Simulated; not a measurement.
# The substitutional impurity Sn_Li in LiF (Fm-3m) at charge +1, part 2 of 2

How does the lattice of LiF (Fm-3m) respond to Sn_Li at charge +1, and which states lie at the filling edge? The model is a cell of 54 host atoms with 1 Li taken out and 1 Sn put in.

Plane-wave PAW DFT, PBEsol; relaxation and single points of a defect supercell at fixed charge in a uniform background.

So far: The starting structure; Relaxing the atoms, PBEsol.

## Step 3: Single point on the relaxed structure

Level of this step: plane-wave PAW DFT, PBEsol; single point of a charged defect supercell on the structure relaxed with PBEsol; PAW set soft_1.

Defect states can disperse in a cell of this size, so the energy is taken again at a 2×2×2 shifted mesh, on the relaxed structure. This run also reports how far each state near the gap is spread.

The sampling is now a 2×2×2 shifted mesh.

The input, qp1.point/input.yaml:

```yaml
crystal:
  checkpoint: "../qp1.relax.run"
  host: checkpoint
total_charge: 1
basis:
  ecutwfc: 420
  xc_grid: 2
hamiltonian:
  xc: pbesol
  pseudopotentials: { kind: paw, paw: { folder: soft_1 }, xc_functional: pbe }
kpoints:
  mp_grid: { grid: [2, 2, 2], shift: [0.5, 0.5, 0.5] }
scf:
  occupations: { method: fermi_dirac, width: 0.01 }
  max_iter: 80
output:
  forces: true
  eigenvalues: true
  charged_corrections:
    epsilon: 2.09
    static_epsilon: 9.46
    defect_position: [0.666667, 0.666667, 0.333333]
  eigenstates: { localisation: true }
  populations: true
  band_densities: [{ bands: [v1, v1] }, { bands: [c1, c1] }]
  write_density: true
  write_potential: true
  volumetric_format: npy
checkpoint:
  read: "../qp1.relax.run"
  write: "../qp1.point.run"
  compress: false
  write_wavefunctions: false
  write_every: 100000
```

Run with:

```sh
$ dft run input.yaml --threads 4 --pin off --max-ram 7536MiB --backend cpu --events-out ev --progress --plain --runs-dir out
```

Numbers of over 12 decimals in the logs are rounded to 6 here.

Log:

```text
[...]
crystal.checkpoint: the structure is that of <dir>, a `relax` run, at its step 5: its result, under pbesol at a charge of 1 e; 54 atoms read, 0 with a starting moment; crystal.structure_sha256 for this input is
[...]
Crystal: 54 atoms, lattice volume = 434.138 Å³
Basis set: ecut = 420 eV, 8441 PW (Γ), exchange–correlation on 120×120×120 points (8 copies of the dense FFT grid, shifted against one another)
Bands: 194, of which v1, the nominal top of the filled ones, is band 140 counted from 1 (139 counted from 0)
Symmetry: 1 space group operations
[...]
k-points: 4 of 8 (time reversal used)
[...]
Stability of the state it starts from, as read at its close in the unpolarized treatment: not read negative (Ritz values of 1 − χ₀K, real part plus size of imaginary part, from 1.1 to 2.0, by its mixing steps under no symmetry)
[...]
iter 1 solved again at ethr=7.81e-7 eV; its pass at ethr=3.10e-3 eV (dr2=2.19e-3 eV) is discarded
[...]
SCF iter   6: F=-32924.310504 eV  HF=-32924.310504 eV  |F-HF|=2.93e-9  |Δ(HF+E_count)|=   1.73e-8  Δρ=8.58e-7  dr2=5.39e-9  ethr=2.56e-11  ⟨swp⟩=14.2  Hψ=5940  notcnv=0
SCF 1 converged in 6 iterations: F = -32924.310504 eV  dr2 = 5.39e-9
[...]
SCF converged after 6 iterations
Free energy (F): -32924.310504 eV
[...]
Internal energy: -32924.310504 eV  (E = F + TS)
E sigma→0 (E₀):  -32924.310504 eV
Fermi energy:    7.256608 eV
[...]
--- Forces (eV/Å), atoms counted from 1 ---
  atom   1  Li     0.00059267     0.00018581    -0.00310111
  atom   2  F     -0.00018081    -0.00026303     0.00100068
  [... 25 atoms left out ...]
  atom  28  F      0.00807804     0.00578373    -0.02452731
  [... 3 atoms left out ...]
  atom  32  F      0.00561859    -0.02395118     0.00566623
  atom  33  Li     0.00327936     0.00452995     0.00434100
  atom  34  F      0.02368732    -0.00594084    -0.00901091
  [... 9 atoms left out ...]
  atom  44  F     -0.02418779     0.00606715     0.00784419
  atom  45  Li     0.00444881     0.00271513     0.00422862
  atom  46  F     -0.00555320     0.02352002    -0.00598492
  atom  47  Li     0.00089870    -0.00744640     0.00743069
  [... 2 atoms left out ...]
  atom  50  F     -0.00871219    -0.00595296     0.02358347
  atom  51  Sn     0.00068620     0.00098998     0.00046015
  [... 3 atoms left out ...]
  max |Σ_I F_I| component: 2.39e-7 eV/Å
--- Charged-cell corrections in eV (Makov–Payne, q = +1.000 e, ε = 2.090 of the electrons, 9.460 with the ions) ---
[...]
E_corr1          = +1.314032  (monopole, q²α_M/2εL)
  F Makov-Payne    = n/a  (the rows are of the electrons' constant alone; dft place-levels tells what screens the charge)
[...]
--- Band table (eV) ---
[...]
[... further k-points left out ...]
--- Löwdin populations: 54 sites ---
  site symbol       q [e]
     0     Li      2.2176
     1      F      7.7184
  [... 25 atoms left out ...]
    27      F      7.6216
  [... 3 atoms left out ...]
    31      F      7.6216
    32     Li      2.2246
    33      F      7.6216
  [... 9 atoms left out ...]
    43      F      7.6216
    44     Li      2.2246
    45      F      7.6216
    46     Li      2.2245
  [... 2 atoms left out ...]
    49      F      7.6216
    50     Sn     12.9311
  [... 3 atoms left out ...]
  spilling = 0.005603 (of n_electrons = 280.000000)
--- Band densities, each state counted as filled ---
  window                                       electrons  max residual (eV)  cut levels
  bands: [v1, v1]                               2.000000             2.1e-9           0
  bands: [c1, c1]                               2.000000             4.2e-5           0
```

Elapsed: 26 s, on 4 threads of Arm Neoverse V1, shared host; peak memory 1.8 GiB; 99 s of CPU time.

Reading the cycles: dr2 is the Hartree energy of the density residual (eV), the measure of convergence; HF is the Harris–Foulkes estimate of the energy, which meets the free energy F at convergence.

Under PBEsol at a 2×2×2 shifted mesh the largest force component on this structure is 0.02 eV/Å.

States next to the filling edge at the first k-point, on the run's own zero (eigenstates.tsv). The participation number counts the atoms that a state is spread over, of 54; bands count from 0.

```tsv
spin	band	energy (eV)	occupation	participation	largest share on	share
both	134	1.562	2.00	22.6	F24	0.05
both	135	1.609	2.00	20.7	F24	0.07
both	136	1.609	2.00	20.7	F12	0.08
both	137	1.690	2.00	25.6	F26	0.06
both	138	1.690	2.00	25.6	F22	0.06
both	139	4.848	2.00	5.6	Sn51	0.35
both	140	9.588	0.00	7.8	Sn51	0.31
both	141	9.665	0.00	7.1	Sn51	0.33
both	142	9.669	0.00	7.1	Sn51	0.33
both	143	11.560	0.00	50.1	F6	0.04
both	144	12.310	0.00	37.1	F26	0.04
```

Under PBEsol at the first k-point of a 2×2×2 shifted mesh, the highest filled state is spread over 6 of 54 atoms, and the lowest empty one, 4.74 eV above it, is spread over 8 of 54 atoms.

Löwdin populations of the atoms near the centre, and their excess over far atoms of the same element, which can also hold differences between inequivalent host sites (the log counts sites from 0):

```tsv
atom	distance from the centre (Å)	electrons	excess
Sn51	0.00	12.931	-
F28	2.24	7.622	-0.097
F44	2.24	7.622	-0.097
F46	2.24	7.622	-0.097
F32	2.24	7.622	-0.097
F34	2.24	7.622	-0.097
F50	2.24	7.622	-0.097
Li45	2.96	2.225	0.008
```

Smooth density of the highest filled band in the ac plane at fractional y = 0.667, through the centre, with atoms of Li and Sn within 0.45 Å of it.

Values in Å⁻³, 13 rows by 16 columns, each cell a mean:
```
 0.00  0.00  0.00  0.00  0.00  0.00  0.00  0.00  0.00  0.00  0.00  0.00  0.00  0.00  0.00  0.00
 0.00  0.00  0.00  0.00  0.00  0.00  0.00  0.00  0.00  0.00  0.00  0.00  0.00  0.00  0.00  0.00
 0.00  0.00  0.00  0.00  0.00  0.00  0.00  0.00  0.00  0.00  0.00  0.00  0.00  0.00  0.00  0.00
 0.00  0.00  0.00  0.00  0.00  0.00  0.00  0.00  0.00  0.00  0.00  0.00  0.00  0.00  0.00  0.00
 0.00  0.00  0.00  0.00  0.00  0.00  0.00  0.00  0.00  0.00  0.00  0.00  0.00  0.00  0.00  0.00
 0.00  0.00  0.00  0.00  0.00  0.00  0.00  0.00  0.01  0.01  0.00  0.00  0.00  0.00  0.00  0.00
 0.00  0.00  0.00  0.00  0.00  0.00  0.00  0.01  0.04  0.07  0.06  0.02  0.00  0.00  0.00  0.00
 0.00  0.00  0.00  0.00  0.00  0.00  0.00  0.02  0.08  0.11  0.07  0.09  0.04  0.01  0.00  0.00
 0.00  0.00  0.00  0.00  0.00  0.00  0.00  0.01  0.05  0.10 -0.04  0.00  0.10  0.03  0.00  0.00
 0.00  0.00  0.00  0.00  0.00  0.00  0.00  0.00  0.01  0.06  0.09  0.07  0.11  0.05  0.01  0.00
 0.00  0.00  0.00  0.00  0.00  0.00  0.00  0.00  0.00  0.01  0.04  0.07  0.07  0.03  0.01  0.00
 0.00  0.00  0.00  0.00  0.00  0.00  0.00  0.00  0.00  0.00  0.00  0.01  0.01  0.01  0.00  0.00
 0.00  0.00  0.00  0.00  0.00  0.00  0.00  0.00  0.00  0.00  0.00  0.00  0.00  0.00  0.00  0.00
```
Columns run along a (8.5 Å), rows up along c (8.5 Å). Atoms in or near the plane, at fractional coordinates: Li at (0.02, 0.98), Li at (0.02, 0.33), Li at (0.00, 0.67), Li at (0.33, 0.00), Li at (0.32, 0.33), Li at (0.32, 0.68), Li at (0.67, 0.98), Sn at (0.67, 0.33), Li at (0.67, 0.68).

Smooth density of the lowest empty band in the ac plane at fractional y = 0.667, through the centre, with atoms of Li and Sn within 0.45 Å of it.

Values in Å⁻³, 13 rows by 16 columns, each cell a mean:
```
0.003 0.002 0.000 0.000 0.000 0.000 0.000 0.000 0.000 0.000 0.002 0.002 0.001 0.002 0.002 0.001
0.000 0.000 0.000 0.000 0.000 0.000 0.000 0.000 0.000 0.000 0.000 0.000 0.000 0.000 0.000 0.000
0.000 0.000 0.000 0.000 0.000 0.000 0.000 0.000 0.000 0.000 0.000 0.000 0.000 0.000 0.000 0.000
0.000 0.000 0.000 0.000 0.003 0.002 0.001 0.002 0.002 0.001 0.002 0.001 0.000 0.000 0.000 0.000
0.000 0.000 0.000 0.000 0.001 0.003 0.006 0.008 0.008 0.008 0.005 0.002 0.001 0.000 0.000 0.000
0.000 0.000 0.000 0.000 0.001 0.005 0.013 0.024 0.030 0.029 0.022 0.012 0.004 0.001 0.000 0.000
0.000 0.000 0.000 0.000 0.001 0.005 0.015 0.040 0.068 0.074 0.062 0.039 0.016 0.005 0.002 0.000
0.001 0.000 0.000 0.000 0.001 0.004 0.014 0.040 0.076 0.054 0.048 0.053 0.046 0.020 0.007 0.001
0.003 0.001 0.000 0.000 0.002 0.003 0.009 0.027 0.059 0.048 0.067 0.055 0.058 0.049 0.020 0.006
0.002 0.001 0.000 0.000 0.000 0.001 0.002 0.010 0.027 0.053 0.050 0.046 0.063 0.069 0.030 0.010
0.003 0.001 0.000 0.000 0.000 0.000 0.001 0.002 0.007 0.022 0.048 0.067 0.076 0.062 0.031 0.011
0.003 0.001 0.000 0.000 0.000 0.000 0.000 0.001 0.002 0.006 0.016 0.026 0.032 0.030 0.022 0.011
0.002 0.001 0.000 0.000 0.000 0.000 0.000 0.000 0.000 0.001 0.003 0.006 0.008 0.009 0.008 0.005
```
Columns run along a (8.5 Å), rows up along c (8.5 Å). Atoms in or near the plane, at fractional coordinates: Li at (0.02, 0.98), Li at (0.02, 0.33), Li at (0.00, 0.67), Li at (0.33, 0.00), Li at (0.32, 0.33), Li at (0.32, 0.68), Li at (0.67, 0.98), Sn at (0.67, 0.33), Li at (0.67, 0.68).

Valence density in the ac plane at fractional y = 0.667, through the centre, with atoms of Li and Sn within 0.45 Å of it. It is the smooth field of the valence electrons, not physical close to the nuclei.

Values in units of 1e0 e/Å³, 13 rows by 16 columns, each cell a mean:
```
4.2 1.2 0.1 0.1 0.3 2.5 1.2 0.1 0.1 0.1 2.8 3.0 0.1 0.1 0.1 0.6
0.1 0.1 0.1 0.1 0.1 0.1 0.1 0.1 0.1 0.1 0.1 0.1 0.1 0.1 0.1 0.1
0.1 0.1 0.1 0.1 0.1 0.1 0.1 0.1 0.1 0.1 0.1 0.1 0.1 0.1 0.1 0.1
1.6 0.1 0.1 0.1 2.4 3.1 0.2 0.1 0.1 0.4 3.8 1.5 0.1 0.1 0.1 2.0
4.7 0.6 0.1 0.1 1.0 3.7 0.6 0.1 0.1 0.1 2.4 2.7 0.1 0.1 0.1 1.8
0.2 0.1 0.1 0.1 0.1 0.1 0.1 0.1 0.1 0.1 0.1 0.1 0.1 0.1 0.1 0.1
0.1 0.1 0.1 0.1 0.1 0.1 0.1 0.1 0.2 0.3 0.3 0.1 0.1 0.1 0.1 0.1
0.7 0.1 0.1 0.1 0.7 0.5 0.1 0.1 0.4 2.3 3.9 1.5 0.2 0.1 0.1 0.6
5.9 1.1 0.1 0.1 2.5 5.4 0.5 0.1 0.3 2.5 9.2 7.3 1.2 0.2 0.1 1.5
0.9 0.5 0.1 0.1 0.2 1.0 0.3 0.1 0.1 0.4 2.5 4.2 1.5 0.2 0.1 0.1
0.1 0.1 0.1 0.1 0.1 0.1 0.1 0.1 0.1 0.1 0.2 0.3 0.3 0.2 0.1 0.1
0.1 0.1 0.1 0.1 0.2 0.1 0.1 0.1 0.1 0.1 0.1 0.1 0.1 0.1 0.1 0.1
3.1 0.3 0.1 0.1 1.5 4.7 0.7 0.1 0.1 0.4 3.4 1.1 0.1 0.1 0.1 1.5
```
Columns run along a (8.5 Å), rows up along c (8.5 Å). Atoms in or near the plane, at fractional coordinates: Li at (0.02, 0.98), Li at (0.02, 0.33), Li at (0.00, 0.67), Li at (0.33, 0.00), Li at (0.32, 0.33), Li at (0.32, 0.68), Li at (0.67, 0.98), Sn at (0.67, 0.33), Li at (0.67, 0.68).

From the caveats of place-levels on the PBEsol run of this state at a 2×2×2 shifted mesh, each cut to its opening words:

- charge +1: it parts from the run at its places by a charge that spreads by about 1.2 Å along one vector (1.2 Å or more is wide), by its potential at epsilon 2.09, taken [...]
- charge +1: its alignment with the host at atomic sites is doubtful: the cell is too small to show whether the defect's potential has decayed: take a larger one

## Step 4: What came out

```
charge                                                                 : +1
total moment                                                           : none, the run has no spin polarisation
energy gained in the first finished relaxation of this state as set up : 3.33 eV, from the randomly displaced start
largest displacement from the ideal sites                              : 0.23 Å
neighbours of Sn51                                                     : F 2.24, F 2.24, F 2.24, F 2.24, F 2.24, F 2.24 Å
move of Sn51 off its site                                              : 0.00 Å
highest filled state at the first k-point                              : spread over 6 of 54 atoms
lowest empty state at the first k-point                                : 4.74 eV above it, spread over 8 of 54 atoms
```

At charge +1 the cell relaxes by 3.33 eV from its start (a figure that depends in part on that start) in its first finished relaxation; after the last one (PBEsol) atoms stand up to 0.23 Å from the ideal sites; at the first k-point the highest filled state is spread over 6 of 54 atoms and the lowest empty one lies 4.74 eV above it. place-levels (PBEsol) holds charge +1 at 0 μB, and puts (+2/+1) at 2.63 eV and (+1/0) at 6.91 eV above the valence top, with a gap of 9.06 eV. The energy fell by 3.326 eV from the randomly displaced start; against the sites as typed, F28 ends farthest off, by 0.23 Å, once the mean shift is taken out. Against a neutral run at the same places, place-levels reads the difference in charge as wide (1.22 Å where it is widest against the cell, wide from 1.20 Å); the carrier so read can be that of either run. Limits: the images are only 8.5 Å apart; PBEsol makes the gap too small and tends to spread out bound carriers; spin–orbit coupling, which can matter with heavy atoms, is left out.

[Logs are printed without paths, hosts, clocks, repeated set-up lines and the standing remarks that a program may print on its own settings, such as how far it seeks lower states.]

[Hosts, paths, dates, database ids (printed as entryN), source tags and the programs' standing remarks are cut or masked in the printed files.]

[A defect's name tells the site on which it was built; relaxed atoms can leave that site.]

[For some hosts the program warned that the k-mesh of the response run may be too coarse for force constants and the static dielectric constant; such warnings are not shown here.]
